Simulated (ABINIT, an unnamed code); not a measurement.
# Rb2Te (Fm-3m): Bethe-Salpeter spectra with ABINIT, part 3 of 3

Wanted: excitons and ε₂ of Rb2Te (Fm-3m).

ABINIT 10.8.3 and the unnamed code; LDA and many-body steps on it, plane waves. Known limits of the many-body steps: not at the basis limit; no spin-orbit coupling; coarse k mesh; bindings not settled in the k mesh.

So far. Step 7 (Beyond Tamm-Dancoff): The lowest state lies at 2.360 eV, 0.706 eV under the direct gap. Step 8 (Dielectric constant by perturbation theory): The field response gives a mean ε∞ of 3.58, which the model screening below takes as its input.

**10. Empty states on the mesh, 4×4×4 mesh, 36 bands**

This step: DFT, LDA, plane waves, norm-conserving pseudopotentials.

Input file run.abi:

```
acell 3*1.0 Angstrom
rprim 
  -0.000000000000 4.281104429000 4.281104429000
  4.281104429000 -0.000000000000 4.281104429000
  4.281104429000 4.281104429000 -0.000000000000
ntypat 2
znucl 37 52
natom 3
typat 1 1 2
xred 
  0.250000000000 0.250000000000 0.250000000000
  0.750000000000 0.750000000000 0.750000000000
  0.000000000000 0.000000000000 0.000000000000
pp_dirpath "pseudos"
pseudos "Rb.upf, Te.upf"
ecut 39
ngkpt 4 4 4
nshiftk 1
shiftk 0.11 0.21 0.31
kptopt 3
chksymbreak 0
iscf -2
irdden 1
istwfk *1
nband 36
nbdbuf 4
tolwfr 1e-09
nstep 60
prtvol 0
indata_prefix "in"
outdata_prefix "out"
tmpdata_prefix "tmp"
```

Started as:

```
$ OMP_NUM_THREADS=1 mpirun -n 4 abinit run.abi > log
```

Numbers of over 12 decimals in the logs are rounded to 6 here.

The log of the run:

```text
.Version 10.8.3 of ABINIT. v10.8.2 released Aug 2026.

 Symmetries : space group Fm -3 m (#225); Bravais cF (face-center cubic)
[... echo of the input left out ...]
== DATASET  1 ==================================================================
-   mpi_nproc: 4, omp_nthreads: 1 (-1 if OMP is not activated)

--- !DatasetInfo
iteration_state: {dtset: 1, }
dimensions: {natom: 3, nkpt: 64, mband: 36, nsppol: 1, nspinor: 1, nspden: 1, mpw: 12343, }
cutoff_energies: {ecut:  39.0, pawecutdg:  -1.0, }
[...]
-0.36956   -0.30492    0.00348    0.00516    0.00521    0.07648    0.16851    0.16933
   0.23658    0.23956    0.24153    0.24685    0.25128    0.25235    0.32852    0.32959
   0.33068    0.34929    0.37747    0.39002
 prteigrs : prtvol=0 or 1, do not print more k-points.

== END DATASET(S) ==============================================================
================================================================================

 -outvars: echo values of variables after computation  --------
            nband          36
             nkpt          64
          spgroup         225
 [... the other variables as echoed above ...]

 Calculation completed.
```

This step gave:

- gap: 1.745 eV
- k of the valence top: -0.4725, -0.4475, 0.0775
- k of the conduction bottom: 0.0275, 0.0525, 0.0775
- least direct gap: 1.939 eV
- k points computed: 64
- lowest point of the top converged band, above the valence top: 7.850 eV

On this mesh the gap is 1.745 eV.

**11. Denser, shifted k mesh (4×4×4)**

This step: Bethe-Salpeter equation on LDA with a scissors shift, plane waves, norm-conserving pseudopotentials.

Edit run.abi of step 10 so:

```diff
@@ -21,10 +21,23 @@
 chksymbreak 0
-iscf -2
+istwfk *1
+occopt 1
+irdwfk 1
+optdriver 99
+bs_calctype 1
+mbpt_sciss 1.214 eV
+bs_loband 19
+nband 30
+bs_exchange_term 1
+bs_coulomb_term 21
+bs_coupling 0
+bs_algorithm 2
+bs_freq_mesh 0 9 0.05 eV
+zcut 0.15 eV
+ecuteps 3
+ecutwfn 19.5
+inclvkb 2
+mdf_epsinf 3.58
 irdden 1
-istwfk *1
-nband 36
-nbdbuf 4
-tolwfr 1e-09
-nstep 60
-prtvol 0
+bs_haydock_niter 300
+bs_haydock_tol -0.02 0
 indata_prefix "in"
```

The log of the run:

```text
.Version 10.8.3 of ABINIT. v10.8.2 released Aug 2026.

 Symmetries : space group Fm -3 m (#225); Bravais cF (face-center cubic)
[... echo of the input left out ...]
== DATASET  1 ==================================================================
-   mpi_nproc: 4, omp_nthreads: 1 (-1 if OMP is not activated)

--- !DatasetInfo
iteration_state: {dtset: 1, }
dimensions: {natom: 3, nkpt: 64, mband: 30, nsppol: 1, nspinor: 1, nspden: 1, mpw: 4374, }
cutoff_energies: {ecut:  19.5, pawecutdg:  -1.0, }
[...]
0.0500   3.6906   0.0031   3.0570   0.0012   3.3660   0.0021
   0.1000   3.6922   0.0062   3.0576   0.0024   3.3670   0.0042
[...]
0.4000   3.7232   0.0256   3.0696   0.0097   3.3880   0.0172
   0.4500   3.7322   0.0291   3.0730   0.0109   3.3941   0.0195

== END DATASET(S) ==============================================================
================================================================================

 -outvars: echo values of variables after computation  --------
           etotal      0.0000000000E+00
            nband          30
             nkpt          64
          spgroup         225
 [... the other variables as echoed above ...]

 Calculation completed.
```

Numbers from this step:

* direct gap of the transition levels: 3.153 eV
* transitions in the window: 1728
* Coulomb term of one mesh cell: 0.5299 eV

**12. Empty states on the mesh, 4×4×4 mesh, 36 bands**

This step: DFT, LDA, plane waves, norm-conserving pseudopotentials.

Edit run.abi of step 11 so:

```diff
@@ -21,23 +21,10 @@
 chksymbreak 0
+iscf -2
+irdden 1
 istwfk *1
-occopt 1
-irdwfk 1
-optdriver 99
-bs_calctype 1
-mbpt_sciss 1.214 eV
-bs_loband 19
-nband 30
-bs_exchange_term 1
-bs_coulomb_term 21
-bs_coupling 0
-bs_algorithm 2
-bs_freq_mesh 0 9 0.05 eV
-zcut 0.15 eV
-ecuteps 3
-ecutwfn 19.5
-inclvkb 2
-mdf_epsinf 3.58
-irdden 1
-bs_haydock_niter 300
-bs_haydock_tol -0.02 0
+nband 36
+nbdbuf 4
+tolwfr 1e-09
+nstep 60
+prtvol 0
 indata_prefix "in"
```

The log of the run:

```text
.Version 10.8.3 of ABINIT. v10.8.2 released Aug 2026.

 Symmetries : space group Fm -3 m (#225); Bravais cF (face-center cubic)
[... echo of the input left out ...]
== DATASET  1 ==================================================================
-   mpi_nproc: 4, omp_nthreads: 1 (-1 if OMP is not activated)

--- !DatasetInfo
iteration_state: {dtset: 1, }
dimensions: {natom: 3, nkpt: 64, mband: 36, nsppol: 1, nspinor: 1, nspden: 1, mpw: 12343, }
cutoff_energies: {ecut:  39.0, pawecutdg:  -1.0, }
[...]
-0.36956   -0.30492    0.00348    0.00516    0.00521    0.07648    0.16851    0.16933
   0.23658    0.23956    0.24153    0.24685    0.25128    0.25235    0.32852    0.32959
   0.33068    0.34929    0.37747    0.39002
 prteigrs : prtvol=0 or 1, do not print more k-points.

== END DATASET(S) ==============================================================
================================================================================

 -outvars: echo values of variables after computation  --------
            nband          36
             nkpt          64
          spgroup         225
 [... the other variables as echoed above ...]

 Calculation completed.
```

Numbers from this step:

```
gap                                                           : 1.745 eV
k of the valence top                                          : -0.4725, -0.4475, 0.0775
k of the conduction bottom                                    : 0.0275, 0.0525, 0.0775
least direct gap                                              : 1.939 eV
k points computed                                             : 64
lowest point of the top converged band, above the valence top : 7.850 eV
```

On this mesh the gap is 1.745 eV.

**13. Denser, shifted k mesh (4×4×4)**

This step: Bethe-Salpeter equation on LDA with a scissors shift, plane waves, norm-conserving pseudopotentials.

Edit run.abi of step 12 so:

```diff
@@ -21,10 +21,23 @@
 chksymbreak 0
-iscf -2
+istwfk *1
+occopt 1
+irdwfk 1
+optdriver 99
+bs_calctype 1
+mbpt_sciss 1.214 eV
+bs_loband 19
+nband 30
+bs_exchange_term 1
+bs_coulomb_term 21
+bs_coupling 0
+bs_algorithm 2
+bs_freq_mesh 0 9 0.05 eV
+zcut 0.15 eV
+ecuteps 3
+ecutwfn 19.5
+inclvkb 2
+mdf_epsinf 3.58
 irdden 1
-istwfk *1
-nband 36
-nbdbuf 4
-tolwfr 1e-09
-nstep 60
-prtvol 0
+bs_haydock_niter 300
+bs_haydock_tol -0.02 0
 indata_prefix "in"
```

The log of the run:

```text
.Version 10.8.3 of ABINIT. v10.8.2 released Aug 2026.

 Symmetries : space group Fm -3 m (#225); Bravais cF (face-center cubic)
[... echo of the input left out ...]
== DATASET  1 ==================================================================
-   mpi_nproc: 4, omp_nthreads: 1 (-1 if OMP is not activated)

--- !DatasetInfo
iteration_state: {dtset: 1, }
dimensions: {natom: 3, nkpt: 64, mband: 30, nsppol: 1, nspinor: 1, nspden: 1, mpw: 4374, }
cutoff_energies: {ecut:  19.5, pawecutdg:  -1.0, }
[...]
0.0500   3.6906   0.0031   3.0570   0.0012   3.3660   0.0021
   0.1000   3.6922   0.0062   3.0576   0.0024   3.3670   0.0042
[...]
0.4000   3.7232   0.0256   3.0696   0.0097   3.3880   0.0172
   0.4500   3.7322   0.0291   3.0730   0.0109   3.3941   0.0195

== END DATASET(S) ==============================================================
================================================================================

 -outvars: echo values of variables after computation  --------
           etotal      0.0000000000E+00
            nband          30
             nkpt          64
          spgroup         225
 [... the other variables as echoed above ...]

 Calculation completed.
```

This step gave:

```
direct gap of the transition levels : 3.153 eV
transitions in the window           : 1728
Coulomb term of one mesh cell       : 0.5299 eV
```

**14. First band above the last**

Edit run.abi of step 13 so:

```diff
@@ -16,6 +16,6 @@
 ecut 39
-ngkpt 4 4 4
+ngkpt 2 2 2
 nshiftk 1
-shiftk 0.11 0.21 0.31
-kptopt 3
+shiftk 0 0 0
+kptopt 1
 chksymbreak 0
@@ -27,17 +27,14 @@
 mbpt_sciss 1.214 eV
-bs_loband 19
-nband 30
+bs_loband 24
+nband 23
 bs_exchange_term 1
-bs_coulomb_term 21
+bs_coulomb_term 11
 bs_coupling 0
-bs_algorithm 2
-bs_freq_mesh 0 9 0.05 eV
+bs_algorithm 1
+bs_freq_mesh 0 6 0.05 eV
 zcut 0.15 eV
-ecuteps 3
+ecuteps 3.6
 ecutwfn 19.5
 inclvkb 2
-mdf_epsinf 3.58
-irdden 1
-bs_haydock_niter 300
-bs_haydock_tol -0.02 0
+irdscr 1
 indata_prefix "in"
```

The log of the run:

```text
.Version 10.8.3 of ABINIT. v10.8.2 released Aug 2026.

 Symmetries : space group Fm -3 m (#225); Bravais cF (face-center cubic)
================================================================================
 Values of the parameters that define the memory need of the present run
     intxc =       0    ionmov =       0      iscf =       7    lmnmax =       6
     lnmax =       6     mgfft =      48  mpssoang =       3    mqgrid =    3001
     natom =       3  nloc_mem =       1    nspden =       1   nspinor =       1
    nsppol =       1      nsym =      48    n1xccc =    2501    ntypat =       2
    occopt =       1   xclevel =       1
-    mband =          23        mffmem =           1         mkmem =           1
       mpw =        4360          nfft =      110592          nkpt =           3
================================================================================
  Rough estimation (10% accuracy) of disk space for files :
================================================================================

--------------------------------------------------------------------------------
------------- Echo of variables that govern the present computation ------------
--------------------------------------------------------------------------------
 -outvars: echo values of preprocessed input variables --------
            acell      1.8897261259E+00  1.8897261259E+00  1.8897261259E+00 Bohr

     bs_algorithm           1
     bs_freq_mesh      0.00000000E+00  2.20495933E-01  1.83746611E-03 Hartree
        bs_loband          24
      chksymbreak           0
             ecut      1.95000000E+01 Hartree
          ecuteps      3.60000000E+00 Hartree
          ecutwfn      1.95000000E+01 Hartree
-          fftalg         312
           irdscr           1
[...]
Algorithm: Direct diagonalization.
 Dimension of the v, W matrices,  npweps  = 331
 Cutoff for the wavefunctions,    npwwfn  = 4285
 Number of k-points in the IBZ,   nkibz   = 3
 Highest empty band included,     nband   = 23
 === Spin UP ===
 Number of resonant transitions          0
 Lowest occupied state                   24
 Highest occupied state                  21
 Lowest unoccupied state                 22
 Highest unoccupied state                23
 Minimum frequency [eV]           Emin    =   0.00
 Maximum frequency [eV]           Emax    =   6.00
 Frequency step [eV]              dE      =   0.05
 Lorentzian broadening [eV]       eta     =   0.15
 RPA L0 with KS energies and KS wavefunctions
 Scissors operator energy [eV] =          1.21
 Local fields effects (v term) included
 Excitonic effects (W term) included
 Full W_GG' included
 W is read from an external SCR file
 Resonant-only calculation (Hermitian case)

 Calculating epsilon_Macro(q-->0,w), along the following directions:
 q = (  1.486771  0.000000  0.000000) [r.l.u.]
 q = (  0.000000  1.486771  0.000000) [r.l.u.]
 q = (  0.000000  0.000000  1.486771) [r.l.u.]
 q = (  0.000000  1.287582  1.287582) [r.l.u.]
 q = (  1.287582  0.000000  1.287582) [r.l.u.]
 q = (  1.287582  1.287582  0.000000) [r.l.u.]
 Number of electrons calculated from density =   41.8340; Expected =   42.0000
 average of density, n =  0.039504
 r_s =    1.8215
 omega_plasma =   19.1723 [eV]

. Writing resonant excitonic Hamiltonian on file out_BSR; file size=   0.00 [Gb].

--- !ERROR
message: |
    Wrong number of transitions: my_hsize= 0

--- !ERROR
message: |
    Wrong number of transitions: my_hsize= 0

--- from the log ---
Wrong number of transitions: my_hsize= 0
#11  0xffffffffffffffff in ???
#8  0x63152dff284 in __libc_start_call_main
#9  0x63152dff337 in __libc_start_main@GLIBC_2.2.5
#10  0x605d79452264 in ???
#11  0xffffffffffffffff in ???
#10  0x608764165264 in ???
#11  0xffffffffffffffff in ???
#8  0x1372b03dc284 in __libc_start_call_main
#9  0x1372b03dc337 in __libc_start_main@GLIBC_2.2.5
#10  0x5fce75261264 in ???
#11  0xffffffffffffffff in ???
```

The run stopped with an error.

The program's words: Wrong number of transitions: my_hsize= 0 #8  0x63152dff284 in __libc_start_call_main #9  0x63152dff337 in __libc_start_main@GLIBC_2.2.5 #8  0x1372b03dc284 in __libc_start_call_main #9  0x1372b03dc337 in __libc_start_main@GLIBC_2.2.5

The fault put into this input: a window without a filled band.

**15. The runs together**

```csv
run,mesh,transitions,broadening (eV),direct gap (eV),lowest state (eV),binding (eV),mesh cell's term (eV),tallest peak (eV),height
excitons,2×2×2,216,0.15,3.066,2.356,0.710,0.830,2.35,12.3
triplet (no exchange term),2×2×2,96,0.15,3.066,2.292,0.774,0.830,-,-
beyond Tamm-Dancoff,2×2×2,96,0.15,3.066,2.360,0.706,0.830,2.35,11.5
model screening,2×2×2,216,0.15,3.066,-,-,1.060,2.20,10.9
"denser, shifted k mesh (4×4×4)",4×4×4,1728,0.15,3.153,-,-,0.530,4.75,4.93
"denser, shifted k mesh (4×4×4)",4×4×4,1728,0.15,3.153,-,-,0.530,4.75,4.93
```

**16. Summary of results**

```yaml
excitons: lowest state 2.356 eV (not settled in the k mesh)
triplet_no_exchange_term: lowest state 2.292 eV (not settled in the k mesh)
beyond_tamm_dancoff: lowest state 2.360 eV (not settled in the k mesh)
model_screening: tallest peak 2.2 eV
denser_shifted_k_mesh_4x4x4: tallest peak 4.8 eV
denser_shifted_k_mesh_4x4x4: tallest peak 4.8 eV
```

**Reading.** On the 2×2×2 mesh the lowest exciton lies at 2.356 eV, 0.710 eV below the direct gap; one cell of the mesh carries a screened Coulomb term of 0.83 eV, so this binding is not shown settled. Triplet (no exchange term), against «excitons (2×2×2)»: the lowest state moves by −0.064 eV (keys changed: nband, bs_exchange_term and bs_freq_mesh). Triplets are dark. Beyond Tamm-Dancoff, against «excitons (2×2×2)»: the lowest state stays within 0.01 eV (keys changed: nband, bs_coupling and bs_freq_mesh). Model screening, against «excitons (2×2×2)»: the tallest peak goes from 2.35 eV to 2.20 eV (keys changed: bs_coulomb_term, bs_algorithm, irdscr, mdf_epsinf, irdden, bs_haydock_niter and bs_haydock_tol). Denser, shifted k mesh (4×4×4), against «model screening (2×2×2)»: the tallest peak goes from 2.20 eV to 4.75 eV (keys changed: ngkpt, shiftk, kptopt and ecuteps). Denser, shifted k mesh (4×4×4), against «denser, shifted k mesh (4×4×4)»: the tallest peak stays. For «beyond Tamm-Dancoff» the program prints the energy to 0.01 eV alone, so further digits and smaller shifts mean nothing. A rigid shift treats all transitions alike. In the G0W0 table the openings from the upper filled bands to the empty bands at the same k run from +1.02 to +1.60 eV (median +1.51), where the shift is +1.21 eV, so peaks stand off by such differences. Lines within a few meV of each other can be one level split by numerical noise, or distinct levels. Screening is static and electronic alone, and only transitions inside the band window count. The 2×2×2 mesh is coarse for this cell, which bears on the long-range parts of exchange and screening. The many-body steps are scalar-relativistic: spin-orbit coupling is not in them.

[Paths, hosts, dates, memory and timing lines, banners, echoed tables and standing remarks are left out of the program output.]

[Logs are printed without paths, hosts, clocks, repeated set-up lines and the standing remarks that a program may print on its own settings, such as how far it seeks lower states.]

[Runs of the session that timed out or met a known fault of the program may be left out.]

[Hosts, paths, dates, database ids (printed as entryN), source tags and the programs' standing remarks are cut or masked in the printed files.]

[G0W0 gaps are taken among the corrected bands and points alone; a level outside them can change the order at an edge.]

[Where the unnamed code stands beside ABINIT at settings called matched, ABINIT's density can come from a denser mesh and the files from another edition; pairs whose starting gaps differed by over 0.03 eV were left out, so agreement reads better than it is.]
